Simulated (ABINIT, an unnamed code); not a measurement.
# RbH (Fm-3m): G0W0 with ABINIT, start to end, part 2 of 3

How does a plane-wave GW calculation on RbH (Fm-3m) run from the first input to the gap?

ABINIT 10.8.3.22 (patched build); LDA and many-body steps on it, plane waves. Known limits of the many-body steps: not at the basis limit; no spin-orbit coupling.

So far. Step 2 (Ground state): The gap is direct, at (0.500, 0.000, 0.000).

The database entry behind the starting cell differs from later determinations by our own check (0.1 to 0.3 % short, probably kX units), so it need not match the best structure at ambient conditions.

## (3) Bands along the symmetry lines

Level of this step: DFT, LDA, plane waves, norm-conserving pseudopotentials (ABINIT).

The cheap functional maps the bands first; the places of the edges decide which points the dearer methods must see.

run.abi reads:

```
acell 3*1.0 Angstrom
rprim 
  0.000000000000 3.018500000000 3.018500000000
  3.018500000000 0.000000000000 3.018500000000
  3.018500000000 3.018500000000 0.000000000000
ntypat 2
znucl 37 1
natom 2
typat 1 2
xred 
  0.000000000000 0.000000000000 0.000000000000
  0.500000000000 0.500000000000 0.500000000000
pp_dirpath "pseudos"
pseudos "Rb.upf, H.upf"
ecut 31
iscf -2
irdden 1
kptopt 0
nkpt 50
kpt 
  0.00000000 0.00000000 0.00000000
  0.06250000 0.00000000 0.06250000
  0.12500000 0.00000000 0.12500000
  0.18750000 0.00000000 0.18750000
  0.25000000 0.00000000 0.25000000
  0.31250000 0.00000000 0.31250000
  0.37500000 0.00000000 0.37500000
  0.43750000 0.00000000 0.43750000
  0.50000000 0.00000000 0.50000000
  0.51562500 0.03125000 0.51562500
  0.53125000 0.06250000 0.53125000
  0.54687500 0.09375000 0.54687500
  0.56250000 0.12500000 0.56250000
  0.57812500 0.15625000 0.57812500
  0.59375000 0.18750000 0.59375000
  0.60937500 0.21875000 0.60937500
  0.62500000 0.25000000 0.62500000
  0.37500000 0.37500000 0.75000000
  0.32812500 0.32812500 0.65625000
  0.28125000 0.28125000 0.56250000
  0.23437500 0.23437500 0.46875000
  0.18750000 0.18750000 0.37500000
  0.14062500 0.14062500 0.28125000
  0.09375000 0.09375000 0.18750000
  0.04687500 0.04687500 0.09375000
  0.00000000 0.00000000 0.00000000
  0.06250000 0.06250000 0.06250000
  0.12500000 0.12500000 0.12500000
  0.18750000 0.18750000 0.18750000
  0.25000000 0.25000000 0.25000000
  0.31250000 0.31250000 0.31250000
  0.37500000 0.37500000 0.37500000
  0.43750000 0.43750000 0.43750000
  0.50000000 0.50000000 0.50000000
  0.50000000 0.46875000 0.53125000
  0.50000000 0.43750000 0.56250000
  0.50000000 0.40625000 0.59375000
  0.50000000 0.37500000 0.62500000
  0.50000000 0.34375000 0.65625000
  0.50000000 0.31250000 0.68750000
  0.50000000 0.28125000 0.71875000
  0.50000000 0.25000000 0.75000000
  0.50000000 0.21875000 0.71875000
  0.50000000 0.18750000 0.68750000
  0.50000000 0.15625000 0.65625000
  0.50000000 0.12500000 0.62500000
  0.50000000 0.09375000 0.59375000
  0.50000000 0.06250000 0.56250000
  0.50000000 0.03125000 0.53125000
  0.50000000 0.00000000 0.50000000
istwfk *1
nband 12
nbdbuf 2
tolwfr 1e-08
nstep 40
prtwf 0
prtvol 0
indata_prefix "in"
outdata_prefix "out"
tmpdata_prefix "tmp"
```

Run with:

```bash
abinit run.abi > log
```

Numbers of over 12 decimals in the logs are rounded to 6 here.

The program printed:

```text
.Version 10.8.3.22 of ABINIT. v10.8.2 released Aug 2026.

 Symmetries : space group Fm -3 m (#225); Bravais cF (face-center cubic)
[... echo of the input left out ...]
== DATASET  1 ==================================================================
-   mpi_nproc: 1, omp_nthreads: -1 (-1 if OMP is not activated)

--- !DatasetInfo
iteration_state: {dtset: 1, }
dimensions: {natom: 2, nkpt: 50, mband: 12, nsppol: 1, nspinor: 1, nspden: 1, mpw: 3119, }
cutoff_energies: {ecut:  31.0, pawecutdg:  -1.0, }
electrons: {nelect:   1.00000000E+01, charge:   0.00000000E+00, occopt:   1.00000000E+00, tsmear:   1.00000000E-02, }

 Real(R)+Recip(G) space primitive vectors, cartesian coordinates (Bohr,Bohr^-1):
 R(1)=  0.0000000  5.7041383  5.7041383  G(1)= -0.0876557  0.0876557  0.0876557
 R(2)=  5.7041383  0.0000000  5.7041383  G(2)=  0.0876557 -0.0876557  0.0876557
 R(3)=  5.7041383  5.7041383  0.0000000  G(3)=  0.0876557  0.0876557 -0.0876557
 Unit cell volume ucvol=  3.7119331E+02 bohr^3
 Angles (23,13,12)=  6.00000000E+01  6.00000000E+01  6.00000000E+01 degrees

 getcut: wavevector=  0.0000  0.0000  0.0000  ngfft=  45  45  45
         ecut(hartree)=     31.000   => boxcut(ratio)=   2.17621

--- Pseudopotential description ------------------------------------------------
- Rb Generated using ONCVPSP code by D. R. Hamann
- 37.00000   9.00000  180309                  znucl, zion, pspdat
12 -1012 2 -1 2226                            pspcod,pspxc,lmax,lloc,mmax
     nproj     2     2     2
  pspatm : epsatm=   34.43095479
         --- l  ekb(1:nproj) -->
             0    9.016699   -0.508289
             1    3.217695   -0.387021
             2    1.152608   -1.054299
 pspatm: atomic psp has been read  and splines computed

- H Generated using ONCVPSP code by D. R. Hamann
-  1.00000   1.00000  180309                  znucl, zion, pspdat
12 -1012 1 -1 1180                            pspcod,pspxc,lmax,lloc,mmax
     nproj     2     1     0
  pspatm : epsatm=    0.35439867
         --- l  ekb(1:nproj) -->
[...]
1   -0.275071
 pspatm: atomic psp has been read  and splines computed

--------------------------------------------------------------------------------

================================================================================
 prteigrs : about to open file out_EIG
 Non-SCF case, kpt    1 (  0.00000  0.00000  0.00000), residuals and eigenvalues=
  6.98E-09  1.85E-09  2.81E-09  6.75E-09  3.07E-09  3.07E-09  9.18E-10  4.59E-09
  4.73E-09  6.55E-09  7.11E-08  1.44E-06
 -9.8069E-01 -3.8849E-01 -3.8849E-01 -3.8849E-01 -9.3776E-02  2.2017E-01
  2.2210E-01  2.2210E-01  2.2210E-01  2.9067E-01  2.9067E-01  3.6560E-01
 Non-SCF case, kpt    2 (  0.06250  0.00000  0.06250), residuals and eigenvalues=
  3.34E-09  3.70E-09  1.19E-09  1.85E-09  6.72E-09  7.68E-09  1.16E-09  1.03E-09
  4.16E-09  5.55E-09  1.20E-08  4.05E-06
 -9.8062E-01 -3.8929E-01 -3.8873E-01 -3.8873E-01 -9.0880E-02  2.1406E-01
[...]
Non-SCF case, kpt    3 (  0.12500  0.00000  0.12500), residuals and eigenvalues=
  1.13E-09  3.39E-09  1.78E-09  4.11E-09  2.25E-09  7.87E-09  1.00E-09  3.75E-09
  9.34E-09  1.68E-09  1.79E-08  7.59E-05
[...]
Non-SCF case, kpt   49 (  0.50000  0.03125  0.53125), residuals and eigenvalues=
[...]
Non-SCF case, kpt   50 (  0.50000  0.00000  0.50000), residuals and eigenvalues=
[...]
-9.7879E-01 -4.0498E-01 -3.9468E-01 -3.9468E-01 -4.8369E-02  1.3536E-01
  1.6599E-01  2.9820E-01  2.9820E-01  3.0906E-01  3.4414E-01  3.6300E-01

--- !ResultsGS
iteration_state: {dtset: 1, }
comment   : Summary of ground state results
lattice_vectors:
- [  0.0000000,   5.7041383,   5.7041383, ]
- [  5.7041383,   0.0000000,   5.7041383, ]
- [  5.7041383,   5.7041383,   0.0000000, ]
lattice_lengths: [   8.06687,    8.06687,    8.06687, ]
lattice_angles: [ 60.000,  60.000,  60.000, ] # degrees, (23, 13, 12)
lattice_volume:   3.7119331E+02
convergence: {deltae:  0.000E+00, res2:  0.000E+00, residm:  9.927E-09, diffor:  0.000E+00, }
etotal    :  -2.76958452E+01
entropy   :   0.00000000E+00
fermie    :  -2.02276083E-02
cartesian_stress_tensor: null
pressure_GPa: null
xred      :
- [  0.0000E+00,   0.0000E+00,   0.0000E+00, Rb]
- [  5.0000E-01,   5.0000E-01,   5.0000E-01,  H]
cartesian_forces: null
force_length_stats: {min: null, max: null, mean: null, }

 Integrated electronic density in atomic spheres:
 ------------------------------------------------
 Atom  Sphere_radius  Integrated_density
[...]
================================================================================

 ----iterations are completed or convergence reached----

 Mean square residual over all n,k,spin=   43.950E-10; max=  99.266E-10
 reduced coordinates (array xred) for    2 atoms
       0.000000000000      0.000000000000      0.000000000000
       0.500000000000      0.500000000000      0.500000000000

 cartesian coordinates (angstrom) at end:
[...]
length scales=  1.889726125908  1.889726125908  1.889726125908 bohr
              =  1.000000000000  1.000000000000  1.000000000000 angstroms
 prteigrs : about to open file out_EIG
 Eigenvalues (hartree) for nkpt=  50  k points:
 kpt#   1, nband= 12, wtk=  1.00000, kpt=  0.0000  0.0000  0.0000 (reduced coord)
[...]
kpt#   2, nband= 12, wtk=  1.00000, kpt=  0.0625  0.0000  0.0625 (reduced coord)
[...]
kpt#   3, nband= 12, wtk=  1.00000, kpt=  0.1250  0.0000  0.1250 (reduced coord)
[...]
kpt#  49, nband= 12, wtk=  1.00000, kpt=  0.5000  0.0313  0.5313 (reduced coord)
  -0.97879   -0.40489   -0.39478   -0.39471   -0.04792    0.13559    0.16561    0.28333
   0.29900    0.31892    0.35127    0.36297
 kpt#  50, nband= 12, wtk=  1.00000, kpt=  0.5000  0.0000  0.5000 (reduced coord)
  -0.97879   -0.40498   -0.39468   -0.39468   -0.04837    0.13536    0.16599    0.29820
   0.29820    0.30906    0.34414    0.36300

== END DATASET(S) ==============================================================
================================================================================

 -outvars: echo values of variables after computation  --------
            nband          12
             nkpt          50
          spgroup         225
 [... the other variables as echoed above ...]

 Calculation completed.
```

This step gave:

| Property | Result |
| --- | --- |
| gap | 2.536 eV |
| k of the valence top | 0.5, 0.5, 0.5 |
| k of the conduction bottom | 0.5, 0.5, 0.5 |
| least direct gap | 2.536 eV |

The gap is 2.536 eV, as in the run before at this level.

Electronic bands along the path, in eV, zero at the top of the highest filled band; v1 is the highest filled band, c1 the lowest empty one:

```
    point      v4      v3      v2     v1    c1    c2    c3    c4
        Γ  -10.02  -10.02  -10.02  -2.00  6.54  6.59  6.59  6.59
  halfway  -10.28  -10.11  -10.11  -1.10  4.71  5.09  7.18  7.18
        X  -10.47  -10.19  -10.19  -0.77  4.23  5.07  8.66  8.66
  halfway  -10.45  -10.23  -10.18  -0.67  4.26  4.99  7.70  8.05
        U  -10.39  -10.31  -10.15  -0.45  4.08  4.83  7.29  7.49
jump to K  -10.39  -10.31  -10.15  -0.45  4.08  4.83  7.29  7.49
  halfway  -10.33  -10.14  -10.05  -0.87  4.24  5.07  6.80  7.49
        Γ  -10.02  -10.02  -10.02  -2.00  6.54  6.59  6.59  6.59
  halfway  -10.29  -10.05  -10.05  -1.16  4.32  6.56  6.56  6.70
        L  -10.54  -10.08  -10.08   0.00  2.54  6.02  6.02  7.68
  halfway  -10.46  -10.21  -10.12  -0.21  3.31  5.10  6.48  8.80
        W  -10.33  -10.33  -10.21  -0.41  4.60  4.60  5.89  9.75
  halfway  -10.43  -10.23  -10.20  -0.60  4.33  4.92  6.77  8.99
        X  -10.47  -10.19  -10.19  -0.77  4.23  5.07  8.66  8.66
```

The electronic bands as a text plot (rows in eV, shown from -8.0 to 7.6 only):

```
    7.3 |     ++++      +++     +++++          ++             +
    6.6 |+++++             ++++++  ++++++++++++      ++++    +
    6.0 |  ++                      +++   ++    ++++++    ++++
    5.3 |    +++     ++         +++        +        +++        ++
    4.7 |     +++++++  +++++++++ ++                    ++++++++
    4.0 |          +++++++++  +++           +           +    ++++
    3.4 |                   ++               +++      ++
    2.7 |                                       ++++++
    2.1 |
    1.4 |
    0.8 |
    0.1 |                                       ******
   -0.5 |         **************             ***      ***********
   -1.2 |    *****              ***         *
   -1.8 |****                      *********
   -2.5 |
   -3.1 |
   -3.8 |
   -4.4 |
   -5.1 |
   -5.7 |
   -6.4 |
   -7.0 |
   -7.7 |
         Γ           X  U|K            Γ         L        W     X
```

## (4) Empty states on the mesh, 4×4×4 mesh, 46 bands

The sums over transitions need many empty states on a uniform mesh; this step solves for them.

run.abi reads:

```
acell 3*1.0 Angstrom
rprim 
  0.000000000000 3.018500000000 3.018500000000
  3.018500000000 0.000000000000 3.018500000000
  3.018500000000 3.018500000000 0.000000000000
ntypat 2
znucl 37 1
natom 2
typat 1 2
xred 
  0.000000000000 0.000000000000 0.000000000000
  0.500000000000 0.500000000000 0.500000000000
pp_dirpath "pseudos"
pseudos "Rb.upf, H.upf"
ecut 31
ngkpt 4 4 4
nshiftk 1
shiftk 0 0 0
kptopt 1
chksymbreak 0
iscf -2
irdden 1
istwfk *1
nband 46
nbdbuf 4
tolwfr 1e-09
nstep 60
prtvol 0
indata_prefix "in"
outdata_prefix "out"
tmpdata_prefix "tmp"
```

Run with:

```bash
abinit run.abi > log
```

The program printed:

```text
.Version 10.8.3.22 of ABINIT. v10.8.2 released Aug 2026.

 Symmetries : space group Fm -3 m (#225); Bravais cF (face-center cubic)
[... echo of the input left out ...]
== DATASET  1 ==================================================================
-   mpi_nproc: 1, omp_nthreads: -1 (-1 if OMP is not activated)

--- !DatasetInfo
iteration_state: {dtset: 1, }
dimensions: {natom: 2, nkpt: 8, mband: 46, nsppol: 1, nspinor: 1, nspden: 1, mpw: 3119, }
cutoff_energies: {ecut:  31.0, pawecutdg:  -1.0, }
electrons: {nelect:   1.00000000E+01, charge:   0.00000000E+00, occopt:   1.00000000E+00, tsmear:   1.00000000E-02, }

 Real(R)+Recip(G) space primitive vectors, cartesian coordinates (Bohr,Bohr^-1):
 R(1)=  0.0000000  5.7041383  5.7041383  G(1)= -0.0876557  0.0876557  0.0876557
 R(2)=  5.7041383  0.0000000  5.7041383  G(2)=  0.0876557 -0.0876557  0.0876557
 R(3)=  5.7041383  5.7041383  0.0000000  G(3)=  0.0876557  0.0876557 -0.0876557
 Unit cell volume ucvol=  3.7119331E+02 bohr^3
 Angles (23,13,12)=  6.00000000E+01  6.00000000E+01  6.00000000E+01 degrees

 getcut: wavevector=  0.0000  0.0000  0.0000  ngfft=  45  45  45
         ecut(hartree)=     31.000   => boxcut(ratio)=   2.17621

--- Pseudopotential description ------------------------------------------------
- Rb Generated using ONCVPSP code by D. R. Hamann
- 37.00000   9.00000  180309                  znucl, zion, pspdat
12 -1012 2 -1 2226                            pspcod,pspxc,lmax,lloc,mmax
     nproj     2     2     2
  pspatm : epsatm=   34.43095479
         --- l  ekb(1:nproj) -->
             0    9.016699   -0.508289
             1    3.217695   -0.387021
             2    1.152608   -1.054299
 pspatm: atomic psp has been read  and splines computed

- H Generated using ONCVPSP code by D. R. Hamann
-  1.00000   1.00000  180309                  znucl, zion, pspdat
12 -1012 1 -1 1180                            pspcod,pspxc,lmax,lloc,mmax
     nproj     2     1     0
  pspatm : epsatm=    0.35439867
         --- l  ekb(1:nproj) -->
[...]
1   -0.275071
 pspatm: atomic psp has been read  and splines computed

--------------------------------------------------------------------------------

================================================================================
 prteigrs : about to open file out_EIG
 Non-SCF case, kpt    1 (  0.00000  0.00000  0.00000), residuals and eigenvalues=
  3.16E-10  1.46E-10  3.10E-10  4.46E-10  1.10E-10  4.35E-10  1.12E-10  2.56E-10
  4.02E-10  5.66E-11  6.38E-10  7.10E-11  3.95E-11  1.28E-10  2.56E-10  5.98E-11
  8.55E-11  1.71E-10  1.98E-10  4.70E-10  8.15E-10  3.55E-10  5.33E-10  3.72E-10
[...]
7.80E-10  9.14E-10  8.48E-10  9.90E-10  6.85E-09  1.62E-08
 -9.8069E-01 -3.8849E-01 -3.8849E-01 -3.8849E-01 -9.3776E-02  2.2017E-01
  2.2210E-01  2.2210E-01  2.2210E-01  2.9067E-01  2.9067E-01  3.6560E-01
[...]
1.3578E+00  1.3682E+00  1.3682E+00  1.3682E+00  1.4561E+00  1.4561E+00
  1.4561E+00  1.4710E+00  1.4710E+00  1.4710E+00
 prteigrs : prtvol=0 or 1, do not print more k-points.

--- !ResultsGS
iteration_state: {dtset: 1, }
comment   : Summary of ground state results
lattice_vectors:
- [  0.0000000,   5.7041383,   5.7041383, ]
- [  5.7041383,   0.0000000,   5.7041383, ]
- [  5.7041383,   5.7041383,   0.0000000, ]
lattice_lengths: [   8.06687,    8.06687,    8.06687, ]
lattice_angles: [ 60.000,  60.000,  60.000, ] # degrees, (23, 13, 12)
lattice_volume:   3.7119331E+02
convergence: {deltae:  0.000E+00, res2:  0.000E+00, residm:  9.951E-10, diffor:  0.000E+00, }
etotal    :  -2.76958452E+01
entropy   :   0.00000000E+00
fermie    :  -2.02276083E-02
cartesian_stress_tensor: null
pressure_GPa: null
xred      :
- [  0.0000E+00,   0.0000E+00,   0.0000E+00, Rb]
- [  5.0000E-01,   5.0000E-01,   5.0000E-01,  H]
cartesian_forces: null
force_length_stats: {min: null, max: null, mean: null, }

 Integrated electronic density in atomic spheres:
 ------------------------------------------------
 Atom  Sphere_radius  Integrated_density
[...]
================================================================================

 ----iterations are completed or convergence reached----

 Mean square residual over all n,k,spin=   35.933E-11; max=  99.513E-11
 reduced coordinates (array xred) for    2 atoms
       0.000000000000      0.000000000000      0.000000000000
       0.500000000000      0.500000000000      0.500000000000

 cartesian coordinates (angstrom) at end:
    1      0.000000     0.000000     0.000000
    2      3.018500     3.018500     3.018500
 length scales=  1.889726125908  1.889726125908  1.889726125908 bohr
              =  1.000000000000  1.000000000000  1.000000000000 angstroms
 prteigrs : about to open file out_EIG
 Eigenvalues (hartree) for nkpt=   8  k points:
 kpt#   1, nband= 46, wtk=  0.01563, kpt=  0.0000  0.0000  0.0000 (reduced coord)
[...]
0.96993    0.96993    0.96993    1.14950    1.18429    1.18429    1.18829    1.18829
   1.18829    1.29011    1.29011    1.29011    1.35779    1.36816    1.36816    1.36816
   1.45611    1.45611    1.45611    1.47099    1.47099    1.47099
 prteigrs : prtvol=0 or 1, do not print more k-points.

== END DATASET(S) ==============================================================
================================================================================

 -outvars: echo values of variables after computation  --------
            nband          46
             nkpt           8
          spgroup         225
 [... the other variables as echoed above ...]

 Calculation completed.
```

This step gave:

```
gap                                                           : 2.536 eV
k of the valence top                                          : 0.5, 0, 0
k of the conduction bottom                                    : 0.5, 0, 0
least direct gap                                              : 2.536 eV
k points computed                                             : 8
lowest point of the top converged band, above the valence top : 38.65 eV
```

On this mesh the gap is 2.536 eV.

## (5) Screening, 4×4×4 mesh, 42 bands, screening to 98 eV

The RPA dielectric matrix is built and inverted for each q.

This step: RPA screening on LDA, plane waves, norm-conserving pseudopotentials.

Changes to run.abi since step 4:

```diff
@@ -20,10 +20,11 @@
 chksymbreak 0
-iscf -2
-irdden 1
 istwfk *1
-nband 46
-nbdbuf 4
-tolwfr 1e-09
-nstep 60
-prtvol 0
+occopt 1
+irdwfk 1
+optdriver 3
+nband 42
+ecuteps 3.6
+inclvkb 2
+awtr 1
+symchi 1
 indata_prefix "in"
```

Run with:

```bash
abinit run.abi > log
```

The program printed:

```text
.Version 10.8.3.22 of ABINIT. v10.8.2 released Aug 2026.

 Symmetries : space group Fm -3 m (#225); Bravais cF (face-center cubic)
[... echo of the input left out ...]
== DATASET  1 ==================================================================
-   mpi_nproc: 1, omp_nthreads: -1 (-1 if OMP is not activated)

--- !DatasetInfo
iteration_state: {dtset: 1, }
dimensions: {natom: 2, nkpt: 8, mband: 42, nsppol: 1, nspinor: 1, nspden: 1, mpw: 3119, }
cutoff_energies: {ecut:  31.0, pawecutdg:  -1.0, }
electrons: {nelect:   1.00000000E+01, charge:   0.00000000E+00, occopt:   1.00000000E+00, tsmear:   1.00000000E-02, }

 SCREENING: Calculation of the susceptibility and dielectric matrices

 Based on a program developped by R.W. Godby, V. Olevano, G. Onida, and L. Reining.
 Incorporated in ABINIT by V. Olevano, G.-M. Rignanese, and M. Torrent.
.Using double precision arithmetic ; gwpc =  8

[... cell and pseudopotentials left out ...]
--------------------------------------------------------------------------------

 ==== K-mesh for the wavefunctions ====
 Number of points in the irreducible wedge :     8
[... list of points left out ...]
 Together with 48 symmetry operations and time-reversal symmetry
 yields    64 points in the full Brillouin Zone.

 ==== Q-mesh for the screening function ====
 Number of points in the irreducible wedge :     8
[... list of points left out ...]
 Together with 48 symmetry operations and time-reversal symmetry
 yields    64 points in the full Brillouin Zone.

 setmesh: FFT mesh size selected  =    27x   27x   27
          total number of points  =        19683

 vcoul_init : cutoff-mode = AUXILIARY_FUNCTION
 q-points for optical limit:   1
     1)      0.000010    0.000020    0.000030

- screening: taking advantage of time-reversal symmetry
- Maximum band index for partially occupied states nbvw = 5
- Remaining bands to be divided among processors   nbcw = 37
- Number of bands treated by each node ~37

 Number of electrons calculated from density =   10.0000; Expected =   10.0000
 average of density, n =  0.026940
 r_s =    2.0694
 omega_plasma =   15.8327 [eV]

 calculating chi0 at frequencies [eV] :
  1    0.000000E+00    0.000000E+00
  2    0.000000E+00    1.583272E+01

--------------------------------------------------------------------------------
  q-point number  1        q = ( 0.000000, 0.000000, 0.000000) [r.l.u.]
--------------------------------------------------------------------------------
[... chi0 elements left out ...]
 For q-point:  0.000010 0.000020 0.000030
  dielectric constant =   2.9003
  dielectric constant without local fields =   3.3176

  Average fulfillment of the sum rule on Im[epsilon] for q-point    1 :     68.97  [%]
[... wings left out ...]
  q-point number  2        q = ( 0.250000, 0.000000, 0.000000) [r.l.u.]
--------------------------------------------------------------------------------
[... chi0 elements left out ...]
  Average fulfillment of the sum rule on Im[epsilon] for q-point    2 :     86.92  [%]

 [... 6 further q-points ...]
```

Numbers from this step:

```yaml
eps_infinity_with_local_fields_on_this_mesh_along_the_program_s_q_direction: 2.900
the_same_without_local_fields: 3.318
plasma_frequency: 15.83 eV
plane_waves_in_the_screening_matrix: 113
```

Local fields lower ε∞ by 13 %.

[end of part 2 of 3]

[Paths, hosts, dates, memory and timing lines, banners, echoed tables and standing remarks are left out of the program output.]

[Logs are printed without paths, hosts, clocks, repeated set-up lines and the standing remarks that a program may print on its own settings, such as how far it seeks lower states.]

[Runs of the session that timed out or met a known fault of the program may be left out.]

[Hosts, paths, dates, database ids (printed as entryN), source tags and the programs' standing remarks are cut or masked in the printed files.]

[G0W0 gaps are taken among the corrected bands and points alone; a level outside them can change the order at an edge.]

[Where the unnamed code stands beside ABINIT at settings called matched, ABINIT's density can come from a denser mesh and the files from another edition; pairs whose starting gaps differed by over 0.03 eV were left out, so agreement reads better than it is.]
